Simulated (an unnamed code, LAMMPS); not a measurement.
# Elastic response of amorphous 59Ga2O3-41P2O5 (mol %) (128 atoms): runs compared

How stiff is amorphous 59Ga2O3-41P2O5 (mol %) (128 atoms)?

Computed with the unnamed code: Kohn-Sham DFT, PBE, PAW (set soft_1), plane waves.

### 1. The cell as built

The cell holds 128 atoms: 26 Ga, 18 P and 84 O. Cell: a = 11.458 Å, b = 11.458 Å, c = 11.458 Å, α = 90.0°, β = 90.0°, γ = 90.0°. 128 atoms (26 Fe, 18 P, 84 O) placed at random at 3.33 g/cm³, melted at 5000 K for 10 ps at fixed volume with the Morse and Coulomb pair potential with partial charges (Pedone, Malavasi, Menziani, Cormack and Segre, J. Phys. Chem. B 110, 11780 (2006)). Quenched from 5000 K to 300 K at 100 K/ps and fixed volume, held 10 ps at zero pressure, then minimised at fixed cell. Then Fe was replaced by Ga and the cell scaled by 1.005 (the potential has no terms for the new elements, so the cell is a start for a DFT relaxation).

Limits known from the start: The quench rate of 100 K/ps is many orders above laboratory rates, so the cell is likely richer in defects and strain than a real sample. The starting topology of bonds comes from the classical model, and needn't be the one that DFT or experiment would give. The Brillouin zone is sampled at Γ only.

### 2. The reference run

The reference is a single point at the end of the relaxation.

Every strained cell starts from the geometry of this run, and its atoms are relaxed with the cell held.

Its input, with most atom lines left out:

```yaml
crystal:
  lattice:
    - [12.13455, -0.10259, -0.07844]
    - [-0.10259, 11.51307, -0.37376]
    - [-0.07844, -0.37376, 11.27216]
  atoms:
    - { symbol: Ga, position: [0.93734, 0.58221, 0.53169] }
    - { symbol: Ga, position: [0.78673, 0.39238, 0.15516] }
    - { symbol: Ga, position: [0.50798, 0.8289, 0.76051] }
    - { symbol: Ga, position: [0.37031, 0.10347, 0.6894] }
    - { symbol: Ga, position: [0.72765, 0.87974, 0.79954] }
    - { symbol: Ga, position: [0.89141, 0.04491, 0.9989] }
    - { symbol: Ga, position: [0.85699, 0.15389, 0.77073] }
    [... atom lines 8 to 128 left out ...]
kpoints:
  mp_grid: { grid: [1, 1, 1] }
hamiltonian:
  xc: pbe
  pseudopotentials: { kind: paw, paw: { folder: soft_1 } }
scf:
  occupations: { method: fermi_dirac, width: 0.05 }
output:
  forces: true
  stress: true
  populations: true
  dos:
    method: { smearing: { sigma: 0.1 } }
    de: 0.1
    projected: { site_lists: { Ga: [Ga], O: [O], P: [P] } }
  eigenvalues: true
  write_density: true
  write_potential: true
  volumetric_format: npy
  elf: true
```

* free energy per atom: -1247.3793 eV/atom
* r.m.s. force component: 0.00696 eV/Å
* pressure: 0.01109 GPa

Filled and empty levels are parted by 2.50 eV (at Γ alone); a semilocal functional tends to put such gaps too low. In a disordered cell it changes from sample to sample, and tail or defect levels can set it.

### 3. The runs

Each row is one run, on 4 threads of Arm Neoverse V1, shared host. The free energy is the program's total, comparable only between runs with the same functional, potentials and atoms.

| run | atoms | outcome | ionic steps, all passes | free energy (eV) | time | host memory (GiB) |
| --- | --- | --- | --- | --- | --- | --- |
| Single point at the start | 128 | converged | - | -159650.718 | 39 s | 2.4 |
| Cell and atoms relaxed | 128 | converged | 30 | -159664.550 | 18 min | 2.6 |
| Single point at the relaxed geometry | 128 | converged | - | -159664.550 | 71 s | 2.6 |
| Volume -3 % | 128 | converged | 8 | -159664.229 | 5.6 min | 2.5 |
| Volume +3 % | 128 | converged | 14 | -159664.334 | 10 min | 2.7 |
| Volume -6 % | 128 | converged | 10 | -159663.165 | 7.2 min | 2.5 |
| Volume +6 % | 128 | cut at the time limit | 9 | -159663.724 | 7.5 min | 2.7 |
| Volume -10 % | 128 | cut at the time limit | 8 | -159660.374 | 5.6 min | 2.4 |

In some runs the program notes that the SCF threshold is loose for the stress.

### 4. Pressure against volume

Atoms are relaxed at each volume, in the scaled cell.

| volume change (%) | volume (Å³/atom) | energy change (meV/atom) | pressure (GPa) | largest move on relaxing (Å) | bonds | gap (eV) |
| --- | --- | --- | --- | --- | --- | --- |
| -6 | 11.551 | 10.82 | 5.03 | 0.25 | 198 | 2.80 |
| -3 | 11.920 | 2.51 | 2.27 | 0.13 | 197 | 2.67 |
| +0 | 12.288 | 0.00 | 0.01 | - | 195 | 2.50 |
| +3 | 12.657 | 1.69 | -1.31 | 0.46 | 188 | 2.33 |

### 5. What came out

The bulk modulus, from the slope of pressure against ln V over the three points nearest the relaxed volume, is 59.7 GPa; a quadratic over all points gives a pressure derivative of about 12. The count of bonds runs from 188 to 198 over the series, so at some points contacts cross the cutoffs. The gap goes from 2.80 eV at the smallest volume to 2.33 eV at the largest, -5.1 eV per unit of ln V by a straight line, on the run's k-points.

Caveats: Strains are finite and relaxations stop at the force tolerance of the input, which can leave moduli too stiff; they are those of a static cell at zero temperature. Volumes are changed with the cell's shape held, so in an anisotropic solid the modulus lies over the one under free hydrostatic load. The program notes that the SCF threshold of the relaxations is loose for the stress.

The DFT runs together took 56 min of wall time.

[Logs are printed without paths, hosts, clocks, repeated set-up lines and the standing remarks that a program may print on its own settings, such as how far it seeks lower states.]

[Hosts, paths, dates, database ids (printed as entryN), source tags and the programs' standing remarks are cut or masked in the printed files.]
